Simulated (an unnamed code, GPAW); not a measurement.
# CsS3Br (model structure): second-harmonic generation and kin

How strongly does CsS3Br (model structure) double the frequency of light? The structure is a model built here, which may or may not match a known phase. It was built so: All Cl replaced by Br and O replaced by S in the R3m structure of CsClO3. The cell is first relaxed with the unnamed code.

Method: DFT, PBE, plane-wave PAW (GPAW data sets), scalar-relativistic, independent-particle second-harmonic generation, in GPAW 26.7.0.

Most raw output is cut from this account.

### 1. The starting structure

Symmetry: R3m, No. 160, trigonal system. Conventional cell: a = 7.859 Å, b = 7.859 Å, c = 10.097 Å, α = 90.00°, β = 90.00°, γ = 120.00°. Nearest to Cs lie 12 S at 3.94 to 4.36 Å and 4 Br at 4.70 to 4.73 Å. Br has 3 S at 1.82 Å and 4 Cs at 4.70 to 4.73 Å nearest. Nearest to S lie 1 Br at 1.82 Å and 4 Cs at 3.94 to 4.36 Å. All Cl replaced by Br and O replaced by S in the R3m structure of CsClO3. Farther neighbours and most contacts between anions are not listed.

### 2. Relaxation

Spectra hang on bond lengths, so the cell is first brought to its minimum.

This step: DFT, PBE, plane-wave PAW, default files, scalar-relativistic, relaxation (unnamed code).

Contents of input.yaml:

```yaml
crystal:
  lattice:
    - [3.9293860281, 2.2686320811, 3.3658315]
    - [-3.9293860281, 2.2686320811, 3.3658315]
    - [0.0, -4.5372641622, 3.3658315]
  atoms:
    - { symbol: Cs, position: [0.0, 0.0, 0.0] }
    - { symbol: Br, position: [0.4652, 0.4652, 0.4652] }
    - { symbol: S, position: [0.1505, 0.5216, 0.5216] }
    - { symbol: S, position: [0.5216, 0.5216, 0.1505] }
    - { symbol: S, position: [0.5216, 0.1505, 0.5216] }
kpoints:
  mp_grid: { grid: [4, 4, 4] }
scf:
  occupations: { method: fermi_dirac, width: 0.05 }
hamiltonian:
  xc: pbe
output:
  forces: true
  stress: true
relax:
  f_tol: 0.02
  max_steps: 50
  cell: {}
```

Command:

```console
$ dft run input.yaml --threads 1 --pin off --max-ram 4096MiB --backend cpu --events-out ev --progress --plain --runs-dir out
```

Wall time 1.8 min (1 thread of Arm Neoverse V2, shared host); peak memory 0.38 GiB.

Relaxation path (22 of 29):

| step | energy less that of the first step (eV) | largest force component (eV/Å) | pressure (GPa) | volume (Å³) |
| --- | --- | --- | --- | --- |
| 1 | 0.0000 | 13.5729 | 21.08 | 180.02 |
| 2 | -5.1288 | 2.2449 | 3.61 | 184.78 |
| 4 | -5.5976 | 0.8129 | 0.51 | 187.35 |
| 5 | -5.7096 | 0.1042 | -0.21 | 178.59 |
| 6 | -5.7502 | 0.0907 | 0.17 | 167.24 |
| 8 | -5.7649 | 0.0868 | 0.11 | 166.09 |
| 9 | -5.7697 | 0.0522 | 0.15 | 166.50 |
| 10 | -5.7772 | 0.0189 | 0.06 | 169.37 |
| 12 | -5.8096 | 0.1920 | 0.27 | 173.14 |
| 13 | -5.8304 | 0.3280 | 0.60 | 172.65 |
| 14 | -6.1207 | 1.5912 | 0.99 | 173.21 |
| 16 | -7.6247 | 0.9045 | 4.70 | 175.25 |
| 17 | -8.0783 | 0.6616 | 0.07 | 194.79 |
| 18 | -8.1896 | 0.8707 | 1.08 | 201.81 |
| 20 | -8.3681 | 0.1530 | 0.11 | 199.17 |
| 21 | -8.4243 | 0.1401 | -0.17 | 196.48 |
| 22 | -8.4822 | 0.1277 | -0.20 | 192.64 |
| 24 | -8.5072 | 0.0517 | -0.06 | 189.98 |
| 25 | -8.5147 | 0.1059 | -0.17 | 188.59 |
| 26 | -8.5187 | 0.0984 | 0.11 | 185.39 |
| 28 | -8.5227 | 0.0024 | 0.02 | 185.15 |
| 29* | -8.5234 | 0.0024 | 0.02 | 185.15 |

Relaxation steps marked * repeat the geometry before them on a plane-wave basis chosen anew for their cell, so energy and pressure can jump there. Other such steps can lie between the rows shown.

Forces are held to the 6 operations that the run works with; a distortion that breaks them can't arise in this run.

```
conventional cell, symmetrised  before   after  change
                         a (Å)   7.859   7.609  -3.2 %
                         b (Å)   7.859   7.609  -3.2 %
                         c (Å)  10.097  11.078  +9.7 %
              volume (Å³/atom)   36.00   37.03  +2.8 %
```

The atoms that moved most (Å, as changes of fractional coordinates times the final cell):

```csv
atom,dx,dy,dz,length
S5,1.329,-0.767,0.148,1.542
S4,0.000,1.535,0.148,1.542
S3,-1.329,-0.767,0.148,1.542
Br2,0.000,0.000,-1.023,1.023
Cs1,0.000,0.000,0.578,0.578
```

The relaxed structure:

```
Cs Br S
1.0
     3.80443    2.19649    3.69273
    -3.80443    2.19649    3.69273
     0.00000   -4.39297    3.69273
Cs Br S
1 1 3
Direct
  0.05219 0.05219 0.05219
  0.37282 0.37282 0.37282
  0.93100 0.65144 0.65144
  0.65144 0.65144 0.93100
  0.65144 0.93100 0.65144
```

The relaxation ends with a largest force component of 0.0024 eV/Å and a pressure of 0.02 GPa.

### 3. Ground state

First the ground state: is it a metal or has it a gap?

This step: DFT, PBE, plane-wave PAW (GPAW data sets), scalar-relativistic, ground state (GPAW 26.7.0).

Contents of gs.py:

```python
from ase import Atoms
from ase.dft.bandgap import bandgap
from gpaw import GPAW, PW, FermiDirac

atoms = Atoms(['Cs', 'Br', 'S', 'S', 'S'],
              cell=[[3.804425605409, 2.196486147395, 3.692727883200],
                    [-3.804425605409, 2.196486147395, 3.692727883200],
                    [0.000000000000, -4.392972294790, 3.692727883200]],
              scaled_positions=[[0.052190682800, 0.052190682800, 0.052190682800],
                                [0.372821596600, 0.372821596600, 0.372821596600],
                                [0.930999708400, 0.651444006100, 0.651444006100],
                                [0.651444006100, 0.651444006100, 0.930999708400],
                                [0.651444006100, 0.930999708400, 0.651444006100]],
              pbc=[True, True, True])
atoms.calc = GPAW(mode=PW(500), xc='PBE', kpts={'size': (4, 4, 4), 'gamma': True},
                  occupations=FermiDirac(0.05), maxiter=150, txt='gs.txt')
print('energy (eV)', atoms.get_potential_energy())
print('Fermi level (eV)', atoms.calc.get_fermi_level())
print('valence electrons', atoms.calc.get_number_of_electrons())
print('gap (eV)', bandgap(atoms.calc, output=None)[0])
print('direct gap (eV)', bandgap(atoms.calc, direct=True, output=None)[0])
atoms.calc.write('gs.gpw')
```

Command:

```console
$ OMP_NUM_THREADS=1 python gs.py
```

Numbers from this step:

```
energy                 : -16.44 eV
Fermi energy           : 2.260 eV
gap on the k-mesh      : 1.570 eV
direct gap on the mesh : 1.596 eV
electrons              : 34
```

There is a gap, 1.57 eV on this mesh (points off the mesh can give less).

### 4. Momentum matrix elements

Second-order sums need momentum matrix elements between all pairs of bands on a mesh that isn't folded by the point group.

This step: DFT, PBE, plane-wave PAW (GPAW data sets), scalar-relativistic, bands at fixed density, momentum matrix elements (GPAW 26.7.0).

Contents of nlo.py:

```python
from ase.dft.bandgap import bandgap
from gpaw import GPAW, FermiDirac
from gpaw.nlopt.matrixel import make_nlodata

calc = GPAW('gs.gpw').fixed_density(kpts={'size': (6, 6, 6), 'gamma': False}, nbands=47, convergence={'bands': 41},
                                    occupations=FermiDirac(0.001), symmetry={'point_group': False, 'time_reversal': True}, txt='nlo.txt')
print('gap (eV)', bandgap(calc, output=None)[0])
print('direct gap (eV)', bandgap(calc, direct=True, output=None)[0])
print('top band over the Fermi level (eV)', min(calc.get_eigenvalues(kpt=k)[40] for k in range(len(calc.get_ibz_k_points()))) - calc.get_fermi_level())
calc.write('nlo.gpw', mode='all')
make_nlodata('nlo.gpw', ni=5, nf=41).write('mml.npz')
```

Command:

```console
$ OMP_NUM_THREADS=1 python nlo.py
```

This step gave:

```
direct gap on the mesh : 1.612 eV
```

### 5. Second-harmonic generation

The second-order response, which needs sums over three bands.

This step: DFT, PBE, plane-wave PAW (GPAW data sets), scalar-relativistic, independent-particle second-harmonic generation (GPAW 26.7.0).

Contents of shg.py:

```python
import numpy as np
from gpaw.mpi import world
from gpaw.nlopt.basic import NLOData
from gpaw.nlopt.shg import get_shg

nlodata = NLOData.load('mml.npz', comm=world)
w = np.linspace(0.05, 6, 121)
for pol in ['xxy', 'xxz', 'zxx']:
    x = get_shg(nlodata, freqs=w, eta=0.05, pol=pol, eshift=0, gauge='lg', out_name=f'shg_{pol}.npy')
    np.savetxt(f'shg_{pol}.txt', np.c_[w, x[1].real * 1e12, x[1].imag * 1e12], fmt='%.5g', header='eV, Re and Im chi(2) in pm/V')
```

Command:

```console
$ OMP_NUM_THREADS=1 python shg.py
```

This step gave:

```
largest chi(2) component at low energy : 173.5 pm/V
largest chi(2) at a resonance          : 1590 pm/V
```

Table of |χ(2)(−2ω;ω,ω)| by pump photon energy:

```
pump photon energy (eV)  xxy (pm/V)  xxz (pm/V)  zxx (pm/V)
                    0.2         179        35.3        32.2
                    0.4         197        38.9        35.5
                    0.6         240        47.8        43.1
                    0.8         360        72.6        67.3
                    1.0         375        58.8        34.7
                    1.2         501         127        56.4
                    1.4         260        20.7         100
                    1.6         578         138         154
                    1.8         837         166        84.2
                    2.0         833         150         156
                    2.2         637         113         205
                    2.4         277        63.4         101
                    2.6         428        56.0        43.4
                    2.8         533        46.3        80.7
                    3.0         663         129         258
                    3.2        1241         219         447
                    3.4         623         185        74.0
                    3.6         799        63.1         171
                    3.8        1239        67.5        76.1
                    4.0         307        41.8        63.2
                    4.2         269         133        61.3
                    4.4        59.3        34.2        27.7
                    4.6        14.9        16.7        28.7
                    4.8        26.6        2.00        18.4
                    5.0        44.0        6.66        18.2
                    5.2        88.2        11.2        48.1
                    5.4         113        9.16        52.0
                    5.6        56.3        10.9        87.1
                    5.8        30.4        16.8        50.1
                    6.0        28.1        12.8        52.0
```

### 6. Shift current

Without inversion, absorption moves charge within the cell, which gives a direct current under uniform light.

This step: DFT, PBE, plane-wave PAW (GPAW data sets), scalar-relativistic, independent-particle shift current (GPAW 26.7.0).

Contents of shift.py:

```python
import numpy as np
from gpaw.mpi import world
from gpaw.nlopt.basic import NLOData
from gpaw.nlopt.shift import get_shift

nlodata = NLOData.load('mml.npz', comm=world)
w = np.linspace(0.0, 8, 121)
for pol in ['xxy', 'xxz', 'zxx']:
    x = get_shift(nlodata, freqs=w, eta=0.2, pol=pol, eshift=0, Etol=0.01, out_name=f'shift_{pol}.npy')
    np.savetxt(f'shift_{pol}.txt', np.c_[w, x[1].real * 1e6], fmt='%.5g', header='eV, sigma in uA/V^2')
```

Command:

```console
$ OMP_NUM_THREADS=1 python shift.py
```

Read-outs, printed or worked out from the files:

- largest shift conductivity in size: 21.39 uA/V²

The shift-current conductivity by photon energy; values in uA/V²:

```csv
photon energy (eV),xxy,xxz,zxx
0.00,0,0,0
0.25,-0.0919,0.0286,0.0209
0.50,-0.201,0.0606,0.0446
0.75,-0.353,0.101,0.0750
1.00,-0.600,0.161,0.121
1.25,-1.09,0.272,0.208
1.50,-2.34,0.569,0.436
1.75,-5.30,1.03,0.807
2.00,-9.20,0.997,1.15
2.25,-18.4,2.00,1.83
2.50,-19.1,2.29,1.43
2.75,-9.61,2.69,0.870
3.00,-3.85,4.70,2.58
3.25,3.48,8.31,5.12
3.50,10.1,7.07,6.26
3.75,10.8,3.87,5.29
4.00,6.19,1.70,2.49
4.25,3.46,1.32,1.25
4.50,1.70,0.790,0.590
4.75,1.44,0.585,0.317
5.00,2.13,0.560,0.113
5.25,5.35,0.534,-0.473
5.50,11.8,1.53,-0.378
5.75,3.64,4.07,2.74
6.00,0.658,5.22,2.4
6.25,-0.195,4.85,-0.0403
6.50,-1.01,5.03,-2.44
6.75,1.02,4.02,-2.65
7.00,3.09,3.16,-0.474
7.25,4.84,1.01,0.644
7.50,9.12,-0.0129,1.11
7.75,16.8,0.616,1.53
8.00,14.9,0.827,3.19
```

### 7. Results

```
largest chi(2) component at low energy (second-harmonic generation, xxy) : 173 pm/V
largest shift conductivity in size (shift current)                       : 21.4 uA/V²
```

**Reading.** The largest component at low energy is 173 pm/V; the highest resonance of the components run reaches 1590 pm/V on the program's fine grid, a height that hangs on mesh and broadening. Heights and fine structure depend on the k-mesh and the broadening typed. These are independent-particle sums without local fields or excitons, and a gap that is too small makes χ(2) too large. Spin-orbit coupling is left out although heavy atoms are present.

[Machine, clock and banner lines and Python warnings are left out of the logs.]

[Logs are printed without paths, hosts, clocks, repeated set-up lines and the standing remarks that a program may print on its own settings, such as how far it seeks lower states.]

[Hosts, paths, dates, database ids (printed as entryN), source tags and the programs' standing remarks are cut or masked in the printed files.]
